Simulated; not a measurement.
# NbC (Niobocarbide, Fm-3m) under uniaxial strain along [110]

Aim: how do the optical modes of NbC (Niobocarbide, Fm-3m) shift and split under this strain?

Method: DFT PBEsol, scalar-relativistic, plane waves, PAW; PAW set soft_1.

### 1. Set-up

Symmetry: Fm-3m, No. 225, cubic system. Conventional cell: a = 4.469 Å, b = 4.469 Å, c = 4.469 Å, α = 90.00°, β = 90.00°, γ = 90.00°. C has 6 Nb at 2.23 Å nearest. Nearest to Nb lie 6 C at 2.23 Å. Farther neighbours are not listed.

### 2. Relaxation

Harmonic phonons are second derivatives at a point where the forces vanish, and they are wanted at zero stress, so atoms and cell are relaxed first.

The input, input.yaml:

```yaml
crystal:
  lattice:
    - [0.0, 2.23455, 2.23455]
    - [2.23455, 0.0, 2.23455]
    - [2.23455, 2.23455, 0.0]
  atoms:
    - { symbol: C, position: [0.5, 0.5, 0.5] }
    - { symbol: Nb, position: [0.0, 0.0, 0.0] }
kpoints:
  mp_grid: { grid: [16, 16, 16] }
hamiltonian:
  xc: pbesol
  pseudopotentials: { kind: paw, paw: { folder: soft_1 }, xc_functional: pbe }
scf:
  occupations: { method: gaussian, width: 0.1 }
output:
  forces: true
  stress: true
  eigenvalues: true
relax:
  adjacent_minimum: "off"
  f_tol: 0.005
  max_steps: 80
  cell: { stress_tol: 0.05 }
```

On the command line:

```console
$ dft run input.yaml --threads 4 --pin off --max-ram 10240MiB --backend cpu --events-out ev --progress --plain --runs-dir out
```

Numbers of over 12 decimals in the logs are rounded to 6 here.

What it wrote:

```text
Engine: dft, aarch64-unknown-linux-gnu
Pseudopotentials: kind: paw
Pseudopotential: C, paw, valence charge 4, recommended cutoff 420 eV (normal), soft_1/C.paw
Pseudopotential: Nb, paw, valence charge 13, recommended cutoff 420 eV (normal), soft_1/Nb.paw
Functional definition: PBEsol
  exchange = pbesol_x
  correlation = pbesol_c
Crystal: 2 atoms, lattice volume = 22.315 Å³
Basis set: ecut = 420 eV, 411 PW (Γ), exchange–correlation on 48×48×48 points (8 copies of the dense FFT grid, shifted against one another)
Bands: 13, of which v1, the nominal top of the filled ones, is band 9 counted from 1 (8 counted from 0)
Symmetry: 48 space group operations
Space group: Fm-3m (ITA 225), of the structure as read, at distance tolerance 2.8e-5 Å
k-points: 145 of 4096
Non-local potential: C, projectors of the file, l = 0: 2, l = 1: 2, l = 2: 1
Non-local potential: Nb, projectors of the file, l = 0: 3, l = 1: 2, l = 2: 2, l = 3: 1
PAW form: soft (Blöchl's): semilocal exchange-correlation on the pseudo side does not see the compensation charge
PAW frozen core: C, regenerated for the run's functional, and the local potential with it (the file was generated under x = pbe(κ = 0.804, μ = 0.219515), c = pbe(β = 0.066725))
PAW frozen core: Nb, regenerated for the run's functional, and the local potential with it (the file was generated under x = pbe(κ = 0.804, μ = 0.219515), c = pbe(β = 0.066725))
PAW one-centre angular grid: C, 110 points (default); XC on 64 Gauss nodes
PAW one-centre angular grid: Nb, 590 points (default); XC on 64 Gauss nodes
Initial density: superposition of atomic densities (chi_scale 0.1, normalization cell, long waves kept (reshape's long-wave potential 0.00 eV rms))
Initial wavefunctions: pseudopotential atomic-orbital guess
Functional: x = pbesol(κ = 0.804, μ = 0.123457), c = pbesol(β = 0.046)
SCF iter   1: F=—  HF=-4745.556419 eV  |F-HF|=—  |Δ(HF+E_count)|=         —  Δρ=1.59e-1  dr2=8.34e0  ethr=3.10e-3  ⟨swp⟩=5.0  Hψ=9135  notcnv=0
preconditioner: auto → none  [metal: Δε(μ)=0.006 eV  Ē_g=10.626 eV  σ=0.100 eV  W_gap=0.04  n_scr=8 (ndim 8)  ℏωp=23.6 eV  f_vac=0.000  D(μ)=0.82/eV (n_scr^D=8)  sad-step TF]
SCF iter   2: F=—  HF=-4744.478769 eV  |F-HF|=—  |Δ(HF+E_count)|=    1.08e0  Δρ=1.13e-1  dr2=4.20e0  ethr=3.10e-3  ⟨swp⟩=2.1  Hψ=3697  notcnv=0  defer=53
SCF iter   3: F=—  HF=-4743.440599 eV  |F-HF|=—  |Δ(HF+E_count)|=    1.04e0  Δρ=1.99e-2  dr2=1.22e-1  ethr=3.10e-3  ⟨swp⟩=2.7  Hψ=3598  notcnv=0  defer=53
SCF iter   4: F=—  HF=-4743.414649 eV  |F-HF|=—  |Δ(HF+E_count)|=   2.59e-2  Δρ=1.23e-3  dr2=1.46e-4  ethr=7.16e-4  ⟨swp⟩=2.0  Hψ=3603  notcnv=0  defer=53
SCF iter   5: F=—  HF=-4743.414815 eV  |F-HF|=—  |Δ(HF+E_count)|=   1.65e-4  Δρ=2.43e-4  dr2=5.88e-6  ethr=8.59e-7  ⟨swp⟩=2.1  Hψ=2611  notcnv=0  defer=53
SCF iter   6: F=—  HF=-4743.414818 eV  |F-HF|=—  |Δ(HF+E_count)|=   2.70e-6  Δρ=1.73e-5  dr2=1.45e-8  ethr=5.88e-10  ⟨swp⟩=5.0  Hψ=8454  notcnv=0
SCF iter   7: F=-4743.414818 eV  HF=-4743.414818 eV  |F-HF|=1.55e-9  |Δ(HF+E_count)|=   1.99e-8  Δρ=2.65e-6  dr2=1.97e-9  ethr=8.52e-11  ⟨swp⟩=2.0  Hψ=5632  notcnv=0
SCF 1 converged in 7 iterations: F = -4743.414818 eV  dr2 = 1.97e-9
  greatest PAW one-centre occupation: 0.998 electrons in one spin orbital (limit 2), on the Nb atom at site 1 (counted from 0), in its partial waves of l = 0
relax step   1: F+E_penalty+E_count = -4743.41481757 eV  Δ(F+E_penalty+E_count) = +0.000e0 eV  max|allowed force component| = 4.536e-30 eV/Å  Δτ_max = 0.0000 Å  P = -4.033 GPa  Ω = 22.315 Å³  (7 SCF iters, dr2 threshold 1.00e-7 eV, accepted)
Crystal: 2 atoms, lattice volume = 21.881 Å³
Initial density: handed on by an earlier stage of this run
Initial wavefunctions: those handed on with the density
iter 1 solved again at ethr=3.89e-5 eV; its pass at ethr=3.10e-3 eV (dr2=6.61e-3 eV) is discarded
SCF iter   1: F=—  HF=-4743.419273 eV  |F-HF|=—  |Δ(HF+E_count)|=         —  Δρ=4.76e-3  dr2=6.28e-3  ethr=3.89e-5  ⟨swp⟩=1.0  Hψ=10819  notcnv=0
preconditioner: auto → none  [metal: Δε(μ)=0.051 eV  Ē_g=9.566 eV  σ=0.100 eV  W_gap=0.28  n_scr=8 (ndim 8)  ℏωp=23.8 eV  f_vac=0.000  D(μ)=0.70/eV (n_scr^D=0)]
SCF iter   2: F=—  HF=-4743.418076 eV  |F-HF|=—  |Δ(HF+E_count)|=   1.20e-3  Δρ=1.90e-3  dr2=1.06e-3  ethr=3.69e-5  ⟨swp⟩=1.2  Hψ=1948  notcnv=0
SCF iter   3: F=—  HF=-4743.417830 eV  |F-HF|=—  |Δ(HF+E_count)|=   2.47e-4  Δρ=2.57e-4  dr2=1.33e-5  ethr=6.23e-6  ⟨swp⟩=1.6  Hψ=2132  notcnv=0
SCF iter   4: F=—  HF=-4743.417828 eV  |F-HF|=—  |Δ(HF+E_count)|=   1.09e-6  Δρ=3.53e-5  dr2=1.40e-7  ethr=7.81e-8  ⟨swp⟩=2.1  Hψ=2339  notcnv=0
iter 5 did not close the SCF: its close was put off for the readings that it lacked (scf_convergence_deferred on its scf_iter line)
SCF iter   5: F=-4743.417829 eV  HF=-4743.417829 eV  |F-HF|=8.96e-10  |Δ(HF+E_count)|=   4.82e-8  Δρ=5.90e-6  dr2=3.51e-9  ethr=8.25e-10  ⟨swp⟩=2.4  Hψ=2854  notcnv=0
SCF iter   6: F=-4743.417829 eV  HF=-4743.417829 eV  |F-HF|=1.36e-10  |Δ(HF+E_count)|=  7.08e-10  Δρ=7.76e-7  dr2=1.64e-10  ethr=2.07e-11  ⟨swp⟩=1.7  Hψ=5182  notcnv=0
SCF 2 converged in 6 iterations: F = -4743.417829 eV  dr2 = 1.64e-10
relax step   2: F+E_penalty+E_count = -4743.41782854 eV  Δ(F+E_penalty+E_count) = -3.011e-3 eV  max|allowed force component| = 1.630e-29 eV/Å  Δτ_max = 0.0000 Å  P = +2.199 GPa  Ω = 21.881 Å³  energy of the carried Pulay correction = +3.844e-4 eV  (6 SCF iters, dr2 threshold 2.00e-7 eV, accepted)
Crystal: 2 atoms, lattice volume = 22.032 Å³
iter 1 solved again at ethr=4.86e-6 eV; its pass at ethr=3.10e-3 eV (dr2=8.26e-4 eV) is discarded
SCF iter   1: F=—  HF=-4743.418888 eV  |F-HF|=—  |Δ(HF+E_count)|=         —  Δρ=1.68e-3  dr2=7.94e-4  ethr=4.86e-6  ⟨swp⟩=1.0  Hψ=10358  notcnv=0
preconditioner: auto → none  [metal: Δε(μ)=0.090 eV  Ē_g=9.484 eV  σ=0.100 eV  W_gap=0.48  n_scr=8 (ndim 8)  ℏωp=23.7 eV  f_vac=0.000  D(μ)=0.72/eV (n_scr^D=0)]
SCF iter   2: F=—  HF=-4743.418737 eV  |F-HF|=—  |Δ(HF+E_count)|=   1.51e-4  Δρ=6.74e-4  dr2=1.34e-4  ethr=4.67e-6  ⟨swp⟩=1.2  Hψ=1949  notcnv=0
SCF iter   3: F=—  HF=-4743.418705 eV  |F-HF|=—  |Δ(HF+E_count)|=   3.16e-5  Δρ=9.05e-5  dr2=1.65e-6  ethr=7.89e-7  ⟨swp⟩=1.6  Hψ=2177  notcnv=0
iter 4 did not close the SCF: its close was put off for the readings that it lacked (scf_convergence_deferred on its scf_iter line)
SCF iter   4: F=-4743.418705 eV  HF=-4743.418705 eV  |F-HF|=2.09e-10  |Δ(HF+E_count)|=   3.14e-7  Δρ=1.24e-5  dr2=1.62e-8  ethr=9.71e-9  ⟨swp⟩=2.1  Hψ=2362  notcnv=0
iter 5 did not close the SCF: its close was put off for the readings that it lacked (scf_convergence_deferred on its scf_iter line)
SCF iter   5: F=-4743.418705 eV  HF=-4743.418705 eV  |F-HF|=5.28e-11  |Δ(HF+E_count)|=   6.54e-9  Δρ=1.94e-6  dr2=3.44e-10  ethr=9.55e-11  ⟨swp⟩=2.4  Hψ=2897  notcnv=0
SCF iter   6: F=-4743.418705 eV  HF=-4743.418705 eV  |F-HF|=1.64e-11  |Δ(HF+E_count)|=  8.73e-11  Δρ=2.71e-7  dr2=2.07e-11  ethr=2.02e-12  ⟨swp⟩=1.0  Hψ=4866  notcnv=0
SCF 3 converged in 6 iterations: F = -4743.418705 eV  dr2 = 2.07e-11
relax step   3: F+E_penalty+E_count = -4743.41870474 eV  Δ(F+E_penalty+E_count) = -8.762e-4 eV  max|allowed force component| = 3.681e-30 eV/Å  Δτ_max = 0.0000 Å  P = -0.044 GPa  Ω = 22.032 Å³  energy of the carried Pulay correction = +2.496e-4 eV  (6 SCF iters, dr2 threshold 2.00e-7 eV, accepted)
[...]
relax step   4: F+E_penalty+E_count = -4743.41846501 eV  Δ(F+E_penalty+E_count) = +2.397e-4 eV  max|allowed force component| = 2.761e-30 eV/Å  Δτ_max = 0.0000 Å  P = -0.059 GPa  Ω = 22.032 Å³  stress off target by 5.93e-2 GPa  SCF on the basis re-selected at this cell (its energy is not comparable with the rows above)  (8 SCF iters)
[...]
relax step   5: F+E_penalty+E_count = -4743.41846938 eV  Δ(F+E_penalty+E_count) = -4.370e-6 eV  max|allowed force component| = 5.654e-30 eV/Å  Δτ_max = 0.0000 Å  P = -0.001 GPa  Ω = 22.028 Å³  energy of the carried Pulay correction = +3.617e-6 eV  (7 SCF iters, dr2 threshold 8.78e-9 eV, accepted)
iter 1 solved again at ethr=2.89e-8 eV; its pass at ethr=3.10e-3 eV (dr2=4.91e-6 eV) is discarded
SCF iter   1: F=—  HF=-4743.418460 eV  |F-HF|=—  |Δ(HF+E_count)|=         —  Δρ=1.54e-6  dr2=2.05e-10  ethr=2.89e-8  ⟨swp⟩=3.2  Hψ=14963  notcnv=0
eigensolver tolerance schedule: the retry pair's looser diagonalisation over-reported the residual by 23915.85 of it (diagonalisation noise at 0.29 of the residual, at the tolerance the schedule requests for it); recorded, not acted on — ethr = c·dr2/N_el stays at c = 1.0e-1
preconditioner: auto → none  [metal: Δε(μ)=0.082 eV  Ē_g=9.491 eV  σ=0.100 eV  W_gap=0.44  n_scr=8 (ndim 8)  ℏωp=23.7 eV  f_vac=0.000  D(μ)=0.71/eV (n_scr^D=0)]
SCF iter   2: F=—  HF=-4743.418460 eV  |F-HF|=—  |Δ(HF+E_count)|=   7.75e-7  Δρ=7.50e-7  dr2=4.13e-11  ethr=1.21e-12  ⟨swp⟩=3.0  Hψ=3931  notcnv=0
iter 3 did not close the SCF: its close was put off for the readings that it lacked (scf_convergence_deferred on its scf_iter line)
SCF iter   3: F=-4743.418460 eV  HF=-4743.418460 eV  |F-HF|=1.82e-12  |Δ(HF+E_count)|=  9.09e-12  Δρ=4.27e-7  dr2=1.02e-11  ethr=1.00e-12  ⟨swp⟩=1.0  Hψ=1885  notcnv=0
iter 4 did not close the SCF: its close was put off for the readings that it lacked (scf_convergence_deferred on its scf_iter line)
SCF iter   4: F=-4743.418460 eV  HF=-4743.418460 eV  |F-HF|=9.09e-13  |Δ(HF+E_count)|=  6.37e-12  Δρ=3.11e-8  dr2=2.48e-13  ethr=1.00e-12  ⟨swp⟩=1.0  Hψ=1885  notcnv=0
iter 5 did not close the SCF: its close was put off for the readings that it lacked (scf_convergence_deferred on its scf_iter line)
SCF iter   5: F=-4743.418460 eV  HF=-4743.418460 eV  |F-HF|=1.82e-12  |Δ(HF+E_count)|=  2.73e-12  Δρ=1.12e-8  dr2=2.56e-14  ethr=1.00e-12  ⟨swp⟩=1.0  Hψ=1885  notcnv=0
iter 6 did not close the SCF: its close was put off for the readings that it lacked (scf_convergence_deferred on its scf_iter line)
SCF iter   6: F=-4743.418460 eV  HF=-4743.418460 eV  |F-HF|=9.09e-13  |Δ(HF+E_count)|=  1.82e-12  Δρ=4.45e-9  dr2=5.26e-15  ethr=1.00e-12  ⟨swp⟩=1.0  Hψ=1885  notcnv=0
SCF iter   7: F=-4743.418460 eV  HF=-4743.418460 eV  |F-HF|=0.00e0  |Δ(HF+E_count)|=    0.00e0  Δρ=1.57e-9  dr2=6.21e-16  ethr=1.00e-12  ⟨swp⟩=2.0  Hψ=4906  notcnv=0
SCF 6 converged in 7 iterations: F = -4743.418460 eV  dr2 = 6.21e-16
relax step   6: F+E_penalty+E_count = -4743.41845952 eV  Δ(F+E_penalty+E_count) = +9.856e-6 eV  max|allowed force component| = 1.236e-29 eV/Å  Δτ_max = 0.0000 Å  P = -0.001 GPa  Ω = 22.028 Å³  stress off target by 7.86e-4 GPa  SCF on the basis re-selected at this cell (its energy is not comparable with the rows above)  (7 SCF iters)
basis re-selected at this cell: Δ(F+E_penalty+E_count) = +9.856e-6 eV, ΔP = -0.000 GPa vs the last step (what re-selecting the basis moved, of the pressure what is left beyond the Pulay correction that the steps carried, after the strain that the cell walked since its last selection, with what the two solves' SCF thresholds leave and, on support functions, any second-order correction that the steps lacked; it is no m [...]
SCF converged after 7 iterations
Free energy (F): -4743.418460 eV
Harris-Foulkes:  -4743.418460 eV  (|F-HF|=0.00e0)
Internal energy: -4743.414888 eV  (E = F + TS)
E sigma→0 (E₀):  -4743.416674 eV
Entropy (-TS):   -0.003572 eV (-1.786 meV/atom)
Fermi energy:    18.948956 eV
--- Per-component energies (eV) ---
  E_band       = -29.351197
  E_kinetic    = 460.959988
  E_local      = -641.021764  (includes V_loc(G=0)·N_el)
  E_nonlocal   = 117.318100
  E_hartree    = 209.427482
  E_xc         = -213.169449
  E_vxc        = -260.311383  (∫ρ·V_xc dr)
  E_paw        = -3121.394169  (= ΣΔE_a)
  E_vpaw       = -125.151146  (= ΣTr[D̂ρ^β])
  E_aug_tail   = 0.000047  (compensation charges beyond the density's cutoff)
  E_ewald      = -1555.744931
  E_core_change = 0.209810  (= ΣΔE_core)
  E_smearing   = -0.003572  (= −TS)
  E_closure    = 0.000000  (closes the sum)
  Σ components = -4743.418460   (vs F -4743.418460, Δ=0.00e0)
--- Forces (eV/Å), atoms counted from 1 ---
  atom   1  C     -0.00000000     0.00000000    -0.00000000
  atom   2  Nb     0.00000000    -0.00000000     0.00000000
  max |Σ_I F_I| component: 2.16e-29 eV/Å
--- Stress (GPa, compression-positive) ---
       -0.000786      -0.000000      -0.000000
       -0.000000      -0.000786      -0.000000
       -0.000000      -0.000000      -0.000786
  P = ⅓ Tr σ = -0.0008 GPa (-0.008 kbar)
--- Band table (eV; the first three rows and the last of 145) ---
  k-point 0: bands = [... 5 lower, 17.6153, 17.6153, 17.6153, 18.7608, 18.7608, 18.7608, 19.3318, 19.3318]
  k-point 1: bands = [... 5 lower, 17.1538, 17.4543, 17.4543, 18.1571, 18.1571, 19.0257, 20.2970, 20.2970]
  k-point 2: bands = [... 5 lower, 16.2632, 16.6659, 16.6659, 18.2244, 18.2244, 19.4035, 21.6083, 21.6083]
  k-point 144: bands = [... 5 lower, 14.2751, 14.5423, 14.5423, 20.5386, 20.5386, 22.3022, 24.2738, 24.5410]
--- Relaxed structure (4 steps of the walk, 4 accepted, 2 SCFs on fresh bases) ---
  F+E_penalty+E_count = -4743.41845952 eV   max|allowed force component| = 1.236e-29 eV/Å   (the final SCF, on the basis selected at the relaxed cell)
  cell:  # Å, volume = 22.0283 Å³
    - [0, 2.224933, 2.224933]
    - [2.224933, 0, 2.224933]
    - [2.224933, 2.224933, 0]
  atoms:
    - { symbol: C, position: [0.500000, 0.500000, 0.500000] }
    - { symbol: Nb, position: [0, 0, 0] }
```

It took 8 s on 4 threads of Arm Neoverse N1, shared host; peak memory 0.35 GiB.

Step by step:

```tsv
step	energy less that of the first step (eV)	largest force component (eV/Å)	pressure (GPa)	volume (Å³)
1	0.0000	0.0000	-4.03	22.32
2	-0.0030	0.0000	2.20	21.88
3	-0.0039	0.0000	-0.04	22.03
4*	-0.0036	0.0000	-0.06	22.03
5	-0.0037	0.0000	0.00	22.03
6*	-0.0036	0.0000	0.00	22.03
```

Relaxation steps marked * repeat the geometry before them on a plane-wave basis chosen anew for their cell, so energy and pressure can jump there.

The run keeps the 48 symmetry operations that it works with, so distortions that break them were not tested.

```tsv
conventional cell, symmetrised	before	after	change
a (Å)	4.469	4.450	-0.4 %
b (Å)	4.469	4.450	-0.4 %
c (Å)	4.469	4.450	-0.4 %
volume (Å³/atom)	11.16	11.01	-1.3 %
```

The relaxed structure:

```xyz
2
Lattice="0.0000 2.2249 2.2249 2.2249 0.0000 2.2249 2.2249 2.2249 0.0000" Properties=species:S:1:pos:R:3 pbc="T T T"
C     2.2249    2.2249    2.2249
Nb    0.0000    0.0000    0.0000
```

Numbers from this step:

| Property | Result |
| --- | --- |
| pressure | -7.86e-4 GPa |
| volume per atom | 11.01 Å³ |
| gap on the k-mesh | 0 eV |

In this step the volume went from 11.16 to 11.01 Å³/atom.

### 3. Tight relaxation

Phonons need small forces and stress, so the relaxation is finished with tight tolerances on 16×16×16 k points.

input.yaml, the sections that differ from step 2:

```yaml
crystal:
  lattice:
    - [0.0, 2.2249334338, 2.2249334338]
    - [2.2249334338, 0.0, 2.2249334338]
    - [2.2249334338, 2.2249334338, 0.0]
  atoms:
    - { symbol: C, position: [0.5, 0.5, 0.5] }
    - { symbol: Nb, position: [0.0, 0.0, 0.0] }
scf:
  occupations: { method: methfessel_paxton, width: 0.2 }
relax:
  adjacent_minimum: "off"
  f_tol: 0.001
  max_steps: 60
  cell: { stress_tol: 0.01 }
# kpoints, hamiltonian, output: as in step 2
```

What it wrote:

```text
[...]
Crystal: 2 atoms, lattice volume = 22.028 Å³
Basis set: ecut = 420 eV, 411 PW (Γ), exchange–correlation on 48×48×48 points (8 copies of the dense FFT grid, shifted against one another)
Bands: 13, of which v1, the nominal top of the filled ones, is band 9 counted from 1 (8 counted from 0)
Symmetry: 48 space group operations
[...]
k-points: 145 of 4096
[...]
k-point 144: bands = [... 5 lower, 14.2763, 14.5435, 14.5435, 20.5402, 20.5402, 22.3040, 24.2757, 24.5431, ... 4 higher]
--- Relaxed structure (2 steps of the walk, 2 accepted, 1 SCFs on fresh bases) ---
[...]
cell:  # Å, volume = 22.0268 Å³
    - [0, 2.224882, 2.224882]
    - [2.224882, 0, 2.224882]
    - [2.224882, 2.224882, 0]
  atoms:
    - { symbol: C, position: [0.5, 0.5, 0.5] }
    - { symbol: Nb, position: [0, 0, 0] }
[key lines of the parts left out:]
SCF converged after 5 iterations
Free energy (F): -4743.416643 eV
Fermi energy:    18.956885 eV
P = ⅓ Tr σ = 0.0073 GPa (0.073 kbar)
```

Elapsed: 4.4 s, on 4 threads; peak memory 0.35 GiB; 16 s of CPU time.

Little changed from the start: no atom moved by 0.005 Å and no cell edge by 0.1 %.

Numbers from this step:

```
pressure : 0.007291 GPa
```

The forces vanish by symmetry and the pressure is 0.007 GPa, within the tolerances set. The cell now holds 11.01 Å³/atom.

[end of part 1 of 2]

[Logs are printed without paths, hosts, clocks, repeated set-up lines and the standing remarks that a program may print on its own settings, such as how far it seeks lower states.]

[Hosts, paths, dates, database ids (printed as entryN), source tags and the programs' standing remarks are cut or masked in the printed files.]
